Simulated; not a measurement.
**Magnetic state of TiCr2Se4 from several starts**

Aim: find out whether TiCr2Se4 carries moments, and which collinear order costs least.

Main program and level: unnamed code; LDA with U = 2.8 eV on Cr d and U = 2.4 eV on Ti d; plane-wave spin-polarised DFT, collinear, default PAW files, self-consistent single point.

## Step 1: Set-up

The structure is monoclinic, space group Cm (No. 8). The conventional cell has a = 13.498 Å, b = 3.631 Å, c = 6.398 Å, α = 90.00°, β = 116.45°, γ = 90.00°. Nearest to Ti lie 6 Se at 2.50 to 2.71 Å. Cr has 6 Se at 2.54 to 2.64 Å nearest. Cr has 6 Se at 2.59 to 2.63 Å nearest. Nearest to Se lie 3 Cr at 2.61 to 2.63 Å and 2 Ti at 2.67 Å. Nearest to Se lie 4 Cr at 2.62 to 2.64 Å and 1 Ti at 2.71 Å. Nearest to Se lie 1 Ti at 2.50 Å and 3 Cr at 2.54 to 2.59 Å. Farther neighbours and most contacts between anions are not listed.

Structure file:

```cif
data_structure
_symmetry_space_group_name_H-M 'Cm'
_symmetry_Int_Tables_number 8
_cell_length_a 13.4982
_cell_length_b 3.6305
_cell_length_c 6.3975
_cell_angle_alpha 90.000
_cell_angle_beta 116.448
_cell_angle_gamma 90.000
_cell_volume 280.70
loop_
_atom_site_label
_atom_site_type_symbol
_atom_site_symmetry_multiplicity
_atom_site_Wyckoff_symbol
_atom_site_fract_x
_atom_site_fract_y
_atom_site_fract_z
_atom_site_occupancy
Ti1 Ti 2 a 0.74409 0.50000 0.21215 1
Cr1 Cr 2 a 0.75816 0.00000 0.78336 1
Cr2 Cr 2 a 0.99850 0.50000 0.49822 1
Se1 Se 2 a 0.86526 0.00000 0.52982 1
Se2 Se 2 a 0.63420 0.50000 0.47825 1
Se3 Se 2 a 0.88165 0.50000 0.04871 1
Se4 Se 2 a 0.61814 0.00000 0.94949 1
```

## Step 2: Start 1: ferro +++

The first start has every moment pointing the same way.

Input file input.yaml:

```yaml
crystal:
  lattice:
    - [6.7490984323, -1.8152705, 0.0]
    - [6.7490984323, 1.8152705, 0.0]
    - [-2.8493858556, 0.0, 5.727950203]
  atoms:
    - { symbol: Ti, position: [0.755908, 0.755908, 0.787848], spin: 1.0 }
    - { symbol: Cr, position: [0.2418375, 0.2418375, 0.216645], spin: 3.0 }
    - { symbol: Cr, position: [0.5014995, 0.5014995, 0.50178], spin: 3.0 }
    - { symbol: Se, position: [0.1347395, 0.1347395, 0.47018] }
    - { symbol: Se, position: [0.8658045, 0.8658045, 0.521747] }
    - { symbol: Se, position: [0.618353, 0.618353, 0.951294] }
    - { symbol: Se, position: [0.3818615, 0.3818615, 0.050506] }
magnetization:
  spin_polarized: true
kpoints:
  mp_grid: { grid: [8, 8, 4] }
hamiltonian:
  xc: lda
  hubbard:
    sites:
      - { species: Cr, l: d, u_eff: 2.8 }
      - { species: Ti, l: d, u_eff: 2.4 }
    projectors: ortho-atomic
scf:
  occupations: { method: fermi_dirac, width: 0.02 }
checkpoint:
  write: ground.run
  compress: false
  write_wavefunctions: false
  write_every: 100000
output:
  write_density: true
  write_potential: true
  elf: true
  volumetric_format: npy
```

Command:

```console
$ dft run input.yaml --threads 4 --pin off --max-ram 8192MiB --backend cpu --events-out ev --progress --plain --runs-dir out
```

Numbers of over 12 decimals in the logs are rounded to 6 here.

The log of the run:

```text
Engine: dft, aarch64-unknown-linux-gnu
Pseudopotentials: kind: paw
Pseudopotential: Ti, paw, valence charge 12, recommended cutoff 420 eV (normal), Ti.paw
Pseudopotential: Cr, paw, valence charge 14, recommended cutoff 420 eV (normal), Cr.paw
Pseudopotential: Se, paw, valence charge 16, recommended cutoff 420 eV (normal), Se.paw
Functional definition: SPW92
  exchange = slater_x
  correlation = pw_c
Crystal: 7 atoms, lattice volume = 140.351 Å³
Basis set: ecut = 420 eV, 2729 PW (Γ)
Bands: 67, of which v1, the nominal top of the filled ones, is band 52 counted from 1 (51 counted from 0)
Symmetry: 2 space group operations
Space group: Cm (ITA 8), of the structure as read, at distance tolerance 5.2e-5 Å
Magnetic group: BNS 8.32 (UNI 39), of the structure as read, at distance tolerance 5.2e-5 Å
k-points: 78 of 256 (time reversal used)
Non-local potential: Ti, projectors of the file, l = 0: 3, l = 1: 2, l = 2: 3, l = 3: 1
Non-local potential: Cr, projectors of the file, l = 0: 3, l = 1: 2, l = 2: 3, l = 3: 1
Non-local potential: Se, projectors of the file, l = 0: 2, l = 1: 2, l = 2: 3, l = 3: 1
PAW form: soft (Blöchl's): semilocal exchange-correlation on the pseudo side does not see the compensation charge
PAW frozen core: Ti, regenerated for the run's functional, and the local potential with it (the file was generated under x = pbe(κ = 0.804, μ = 0.219515), c = pbe(β = 0.066725))
PAW frozen core: Cr, regenerated for the run's functional, and the local potential with it (the file was generated under x = pbe(κ = 0.804, μ = 0.219515), c = pbe(β = 0.066725))
PAW frozen core: Se, regenerated for the run's functional, and the local potential with it (the file was generated under x = pbe(κ = 0.804, μ = 0.219515), c = pbe(β = 0.066725))
PAW one-centre angular grid: Ti, 590 points (default); XC on 64 Gauss nodes
PAW one-centre angular grid: Cr, 590 points (default); XC on 64 Gauss nodes
PAW one-centre angular grid: Se, 590 points (default); XC on 64 Gauss nodes
Initial density: superposition of atomic densities (chi_scale 0.1, normalization cell, long waves kept (reshape's long-wave potential 0.04 eV rms))
Starting moments: Σ|m| = 7 μB on 3 of 7 sites
Initial wavefunctions: pseudopotential atomic-orbital guess
Functional: x = slater, c = lda
SCF iter   1: F=—  HF=-30630.511079 eV  |F-HF|=—  |Δ(HF+E_count)|=         —  Δρ=7.38e-2 (↑7.38e-2 ↓4.06e-2)  dr2=3.91e1  dr2_m=9.01e-1  M=8.015 μB ∫|m|=9.828 μB  β_m=1.00  ethr=3.10e-3  ⟨swp⟩=6.0  Hψ=33647  notcnv=0  defer=11
preconditioner: auto → Kerker (q_TF=auto, 2.595 Å⁻¹)  [metal: Δε(μ)=0.005 eV  Ē_g=7.645 eV  σ=0.020 eV  W_gap=0.06  n_scr=38 (ndim 8)  ℏωp=19.8 eV  f_vac=0.015  D(μ)=5.23/eV (n_scr^D=38)]
spin=Collinear: Kerker preconditioning applied to the charge; magnetization (m = ρ↑ − ρ↓) channel mixes plain (no charge-response kernel on spin).
SCF iter   2: F=—  HF=-30628.649398 eV  |F-HF|=—  |Δ(HF+E_count)|=    1.86e0  Δρ=4.08e-2 (↑4.08e-2 ↓1.54e-2)  dr2=4.30e0  dr2_m=5.82e-1  M=8.000 μB ∫|m|=9.515 μB  β_m=0.30  ethr=3.10e-3  ⟨swp⟩=3.0  Hψ=22567  notcnv=0  defer=910
SCF iter   3: F=—  HF=-30628.537837 eV  |F-HF|=—  |Δ(HF+E_count)|=   1.12e-1  Δρ=1.68e-2 (↑1.68e-2 ↓1.33e-2)  dr2=2.17e0  dr2_m=9.30e-2  M=8.000 μB ∫|m|=9.609 μB  β_m=0.30  ethr=3.10e-3  ⟨swp⟩=2.6  Hψ=15693  notcnv=0  defer=892
SCF iter   4: F=—  HF=-30628.364044 eV  |F-HF|=—  |Δ(HF+E_count)|=   1.74e-1  Δρ=9.67e-3 (↑9.67e-3 ↓9.22e-3)  dr2=9.75e-1  dr2_m=3.76e-2  M=8.000 μB ∫|m|=9.594 μB  β_m=0.30  ethr=2.08e-3  ⟨swp⟩=2.2  Hψ=11882  notcnv=0  defer=898
SCF iter   5: F=—  HF=-30628.279928 eV  |F-HF|=—  |Δ(HF+E_count)|=   8.41e-2  Δρ=1.09e-2 (↑1.09e-2 ↓5.82e-3)  dr2=2.03e-1  dr2_m=7.54e-2  M=8.000 μB ∫|m|=9.498 μB  β_m=0.30  ethr=9.38e-4  ⟨swp⟩=2.3  Hψ=13606  notcnv=0  defer=898
SCF iter   6: F=—  HF=-30628.311185 eV  |F-HF|=—  |Δ(HF+E_count)|=   3.13e-2  Δρ=5.28e-3 (↑3.11e-3 ↓5.28e-3)  dr2=9.40e-2  dr2_m=1.20e-2  M=8.000 μB ∫|m|=9.549 μB  β_m=0.30  ethr=1.95e-4  ⟨swp⟩=2.6  Hψ=12553  notcnv=0  defer=904
SCF iter   7: F=—  HF=-30628.331919 eV  |F-HF|=—  |Δ(HF+E_count)|=   2.07e-2  Δρ=3.82e-3 (↑3.02e-3 ↓3.82e-3)  dr2=3.65e-2  dr2_m=1.01e-2  M=8.000 μB ∫|m|=9.566 μB  β_m=0.30  ethr=9.04e-5  ⟨swp⟩=3.0  Hψ=18276  notcnv=0  defer=901
SCF iter   8: F=—  HF=-30628.344273 eV  |F-HF|=—  |Δ(HF+E_count)|=   1.24e-2  Δρ=2.81e-3 (↑2.81e-3 ↓2.74e-3)  dr2=6.62e-3  dr2_m=8.36e-3  M=8.000 μB ∫|m|=9.537 μB  β_m=0.30  ethr=3.51e-5  ⟨swp⟩=2.2  Hψ=11529  notcnv=0  defer=892
SCF iter   9: F=—  HF=-30628.353410 eV  |F-HF|=—  |Δ(HF+E_count)|=   9.14e-3  Δρ=2.78e-3 (↑2.78e-3 ↓1.98e-3)  dr2=3.76e-3  dr2_m=6.86e-3  M=8.000 μB ∫|m|=9.507 μB  β_m=0.30  ethr=6.36e-6  ⟨swp⟩=2.3  Hψ=18928  notcnv=0  defer=892
Mixer restart at iter 9: flushing history
spin-set hold released at iteration 9 (site moments contracting): the magnetisation degrees of freedom join the quasi-Newton model from the next iteration; the mixer history was flushed
[...]
SCF iter  18: F=—  HF=-30628.401456 eV  |F-HF|=—  |Δ(HF+E_count)|=   3.42e-7  Δρ=8.45e-5 (↑8.45e-5 ↓1.40e-5)  dr2=6.49e-6  dr2_m=2.24e-6  M=8.000 μB ∫|m|=9.475 μB  β_m=0.93  ethr=2.02e-8  ⟨swp⟩=2.0  Hψ=17892  notcnv=0  defer=890
SCF iter  19: F=—  HF=-30628.401474 eV  |F-HF|=—  |Δ(HF+E_count)|=   1.71e-5  Δρ=3.89e-5 (↑3.89e-5 ↓7.73e-6)  dr2=2.47e-6  dr2_m=4.29e-7  M=8.000 μB ∫|m|=9.475 μB  β_m=0.97  ethr=6.24e-9  ⟨swp⟩=2.0  Hψ=17480  notcnv=0  defer=890
SCF iter  20: F=—  HF=-30628.401476 eV  |F-HF|=—  |Δ(HF+E_count)|=   2.40e-6  Δρ=4.42e-5 (↑4.42e-5 ↓1.04e-5)  dr2=3.71e-6  dr2_m=4.70e-7  M=8.000 μB ∫|m|=9.475 μB  β_m=0.83  ethr=2.38e-9  ⟨swp⟩=2.0  Hψ=17539  notcnv=0  defer=890
SCF iter  21: F=—  HF=-30628.401477 eV  |F-HF|=—  |Δ(HF+E_count)|=   8.82e-7  Δρ=1.06e-5 (↑1.06e-5 ↓4.23e-6)  dr2=4.29e-7  dr2_m=2.81e-8  M=8.000 μB ∫|m|=9.475 μB  β_m=0.92  ethr=2.38e-9  ⟨swp⟩=2.0  Hψ=17391  notcnv=0  defer=890
SCF iter  22: F=-30628.401477 eV  HF=-30628.401477 eV  |F-HF|=7.28e-8  |Δ(HF+E_count)|=   1.46e-7  Δρ=4.55e-6 (↑4.55e-6 ↓1.89e-6)  dr2=9.01e-8  dr2_m=3.67e-9  M=8.000 μB ∫|m|=9.475 μB  ethr=9.62e-11  ⟨swp⟩=8.3  Hψ=37972  notcnv=0
SCF 1 converged in 22 iterations: F = -30628.401477 eV  dr2 = 9.01e-8
  greatest PAW one-centre occupation: 1.000 electrons in one spin orbital (limit 2), on the Cr atom at site 1 (counted from 0), in its partial waves of l = 0
Symmetry: 1 space group operations
k-points: 132 of 256 (time reversal used)
Initial density: read from a saved state, or passed on in memory by an earlier SCF of this step, an earlier step, the calling program or the single point that the run made first
Starting moments: Σ|m| = 7 μB on 3 of 7 sites; this step starts from the density that it was given
Initial wavefunctions: those read from a saved state, or passed on in memory by an earlier step or the calling program
iter 1 solved again at ethr=8.65e-11 eV; its pass at ethr=9.62e-7 eV (dr2=9.00e-8 eV) is discarded
SCF iter   1: F=—  HF=-30628.401477 eV  |F-HF|=—  |Δ(HF+E_count)|=         —  Δρ=4.55e-6 (↑4.55e-6 ↓1.89e-6)  dr2=9.00e-8  dr2_m=3.66e-9  M=8.000 μB ∫|m|=9.475 μB  ethr=8.65e-11  ⟨swp⟩=1.0  Hψ=71347  notcnv=0
preconditioner: auto → Kerker (q_TF=auto, 2.595 Å⁻¹)  [metal: Δε(μ)=0.011 eV  Ē_g=8.442 eV  σ=0.020 eV  W_gap=0.14  n_scr=38 (ndim 8)  ℏωp=19.8 eV  f_vac=0.031  D(μ)=2.13/eV (n_scr^D=6)]
spin=Collinear: Kerker preconditioning applied to the charge; magnetization (m = ρ↑ − ρ↓) channel mixes plain (no charge-response kernel on spin).
SCF iter   2: F=—  HF=-30628.424067 eV  |F-HF|=—  |Δ(HF+E_count)|=   2.26e-2  Δρ=9.12e-3 (↑9.12e-3 ↓1.91e-3)  dr2=3.36e-1  dr2_m=1.82e-2  M=8.000 μB ∫|m|=9.444 μB  ethr=9.62e-7  ⟨swp⟩=1.0  Hψ=71847  notcnv=0
SCF iter   3: F=—  HF=-30628.399907 eV  |F-HF|=—  |Δ(HF+E_count)|=   2.42e-2  Δρ=5.28e-4 (↑5.28e-4 ↓2.64e-4)  dr2=1.84e-3  dr2_m=8.74e-5  M=8.000 μB ∫|m|=9.473 μB  ethr=9.62e-7  ⟨swp⟩=1.0  Hψ=53079  notcnv=0
SCF iter   4: F=—  HF=-30628.401472 eV  |F-HF|=—  |Δ(HF+E_count)|=   1.57e-3  Δρ=6.69e-5 (↑6.69e-5 ↓2.09e-5)  dr2=2.29e-5  dr2_m=1.14e-6  M=8.000 μB ∫|m|=9.475 μB  ethr=9.62e-7  ⟨swp⟩=1.0  Hψ=37326  notcnv=0
an SCF along what the orbitals of the run's state read of its open shells (or to have them read: on a GPU, or by another smearing), with 1 of the crystal's symmetry operations given up (132 k-points in place of 78), reached no lower state that the run goes on to. This is no proof of a minimum
SCF converged after 22 iterations
Magnetization: 8.0000 μB (56.0000 up, 48.0000 down)
Absolute magnetization: 9.4303 μB (∫|ρ↑−ρ↓|, with the PAW one-centre terms)
Spin contamination: 0.4142 ħ² per cell (⟨S²⟩ above its minimum at these occupations)
Per-site moments (μB) at R_I (Å): [(0.822442, 1.032926), (3.300555, 1.046384), (3.521508, 1.069120), (-0.130320, 1.076414), (-0.178613, 1.081571), (-0.154552, 1.032926), (-0.126519, 1.048797)]
Free energy (F): -30628.401477 eV
Harris-Foulkes:  -30628.401477 eV  (|F-HF|=7.28e-8)
Internal energy: -30628.398623 eV  (E = F + TS)
E sigma→0 (E₀):  -30628.400050 eV
Entropy (-TS):   -0.002854 eV (-0.408 meV/atom)
Fermi energy:    10.651036 eV
--- Per-component energies (eV) ---
  E_band       = -2113.175560
  E_kinetic    = 1435.287314
  E_local      = -13708.867040  (includes V_loc(G=0)·N_el)
  E_nonlocal   = -2166.905081
  E_hartree    = 6505.781517
  E_xc         = -786.465854
  E_vxc        = -869.012558  (∫ρ·V_xc dr)
  E_hubbard    = 4.469233  (on-site DFT+U / exact-exchange correction)
  E_vhub       = -7.879287  (the Hubbard potential's part of the band-sum identity)
  E_paw        = -10596.413620  (= ΣΔE_a)
  E_vpaw       = 192.651622  (= ΣTr[D̂ρ^β])
  E_aug_tail   = -0.001604  (compensation charges beyond the density's cutoff)
  E_ewald      = -11325.209136
  E_core_change = 9.925649  (= ΣΔE_core)
  E_smearing   = -0.002854  (= −TS)
  E_closure    = 0.000000  (closes the sum)
  Σ components = -30628.401477   (vs F -30628.401477, Δ=0.00e0)
--- Band table (eV; the first three rows and the last of 156) ---
  k-point 0 ↑: bands = [... 48 lower, 8.4294, 8.7682, 8.8617, 9.5090, 9.9825, 10.1159, 10.3374, 10.3866, ... 11 higher]
  k-point 1 ↑: bands = [... 48 lower, 8.2828, 8.6075, 8.6501, 9.1072, 9.6825, 9.7135, 10.2457, 10.4034, ... 11 higher]
  k-point 2 ↑: bands = [... 48 lower, 8.0700, 8.6344, 8.8331, 9.0297, 9.2140, 9.4552, 10.1276, 10.4208, ... 11 higher]
  k-point 77 ↓: bands = [... 48 lower, 11.4152, 12.3087, 12.5002, 12.7949, 12.8540, 12.8606, 13.3497, 13.7286, ... 11 higher]
Occupation matrices written to <dir>
```

Run time: 5 min. Hardware: 4 threads of Arm Neoverse V1, shared host; peak memory 6.1 GiB; 20 min of CPU time.

Site moment by atom:

| atom | site moment (μB) |
| --- | --- |
| Ti1 | 0.82 |
| Cr2 | 3.30 |
| Cr3 | 3.52 |
| Se4 | -0.13 |
| Se5 | -0.18 |
| Se6 | -0.15 |
| Se7 | -0.13 |

The run ends ferromagnetic, with moments up to 3.52 μB.

Spin density in the ac plane of the conventional cell at fractional y = 0.000, with atoms of Ti and Cr and Se within 0.2 Å of it.

Ten even steps from '0' (-0.1 e/Å³) to '9' (4.8 e/Å³), each cell a mean:
```
00000000000000000000000000000000000000
00000000000000000000000000000110000000
00000000000000000000000000002531000000
00000000000000000000000000027830000000
00000000000000000000000000137410000000
00000000000000000000000000012100000000
00000000000000000001100000000000000000
00000000000000000024310000000000000000
00000000000000000279410000000000000000
00000000000000000376200000000000000000
00000000000000000122000000000000000000
00000000001000000000000000000000000000
00000000011000000000000000000000000000
00000000011000000000000000000000000000
00000000110000000000000000000000000000
00000000110000000000000000000000000000
00000000000000000000000000000000000000
00000000000000000000000000000000000000
```
Columns run along a (13.5 Å), rows up along c (6.4 Å), edges of the conventional cell, whose origin can differ from the input's. Atoms in or near the plane, at fractional coordinates: Ti at (0.24, 0.21), Cr at (0.76, 0.78), Cr at (0.50, 0.50), Se at (0.87, 0.53), Se at (0.13, 0.48), Se at (0.38, 0.05), Se at (0.62, 0.95).

Valence density in the ac plane of the conventional cell at fractional y = 0.000, with atoms of Ti and Cr and Se within 0.2 Å of it. It is the smooth field of the valence electrons, not physical close to the nuclei.

Values in e/Å³, 10 rows by 16 columns, each cell a mean:
```
 0  0  0  0  0  2  2  0  0 14 12  0  1  0  0  0
 0  0  0  0  0  0  0  0  0  3  1  2 10  1  0  0
 0  0  0  0  0  0  0  0  0  0  0  5  9  0  0  0
 0  0  1  0  0  0  0  0  1  0  0  1  1  1  3  0
 0  2 13  1  0  0  0  5 10  0  0  0  0 15 12  0
 0  6 14  0  0  0  0  7  5  0  0  0  0  5  1  0
 0  1  1  1  2  0  0  1  0  0  0  0  0  0  0  0
 0  0  0  5  6  0  1  0  0  0  0  0  0  0  0  0
 0  0  0  5  2  1  6  1  0  0  0  0  0  0  0  0
 0  0  0  1  0  7 19  0  0  2  5  0  0  0  0  0
```
Columns run along a (13.5 Å), rows up along c (6.4 Å), edges of the conventional cell, whose origin can differ from the input's. Atoms in or near the plane, at fractional coordinates: Ti at (0.24, 0.21), Cr at (0.76, 0.78), Cr at (0.50, 0.50), Se at (0.87, 0.53), Se at (0.13, 0.48), Se at (0.38, 0.05), Se at (0.62, 0.95).

ELF in the ac plane of the conventional cell at fractional y = 0.000, with atoms of Ti and Cr and Se within 0.2 Å of it. It is the smooth field of the valence electrons, not physical close to the nuclei.

Ten even steps from '0' (0.01) to '9' (0.92), each cell a mean:
```
00011111125776688612785226752111111000
00001110124677886215885357633552110000
00000000013566642016887777337874111100
00000001111233210025788764269973134431
10000134321110000013566532379842477763
10013567641000000011122211366425888875
11246788752000001124421111122258877885
12577668751000111368741111111477535874
14775247741011112699841111112676226863
26873268631111113799621110013686567641
37876688422211113575311000014788776411
37888985246410111222110000014788753101
26788853566511343321100000013565420000
13566425524524677753100012222232100000
01222115425447888874001355542110000000
00000014664477657873025777753100000000
00000003543686237862157877764111110000
00001111124774258841488546763111111000
```
Columns run along a (13.5 Å), rows up along c (6.4 Å), edges of the conventional cell, whose origin can differ from the input's. Atoms in or near the plane, at fractional coordinates: Ti at (0.24, 0.21), Cr at (0.76, 0.78), Cr at (0.50, 0.50), Se at (0.87, 0.53), Se at (0.13, 0.48), Se at (0.38, 0.05), Se at (0.62, 0.95).

(Continued in part 2 of 2.)

[Logs and program files are shortened in this print: banners, set-up blocks, solver, clock and traceback lines can be left out without a mark of their own.]

[Logs are printed without paths, hosts, clocks, repeated set-up lines and the standing remarks that a program may print on its own settings, such as how far it seeks lower states.]

[Hosts, paths, dates, database ids (printed as entryN), source tags and the programs' standing remarks are cut or masked in the printed files.]

[Where a cell is said to come from a database of computed structures, the database is the Materials Project.]
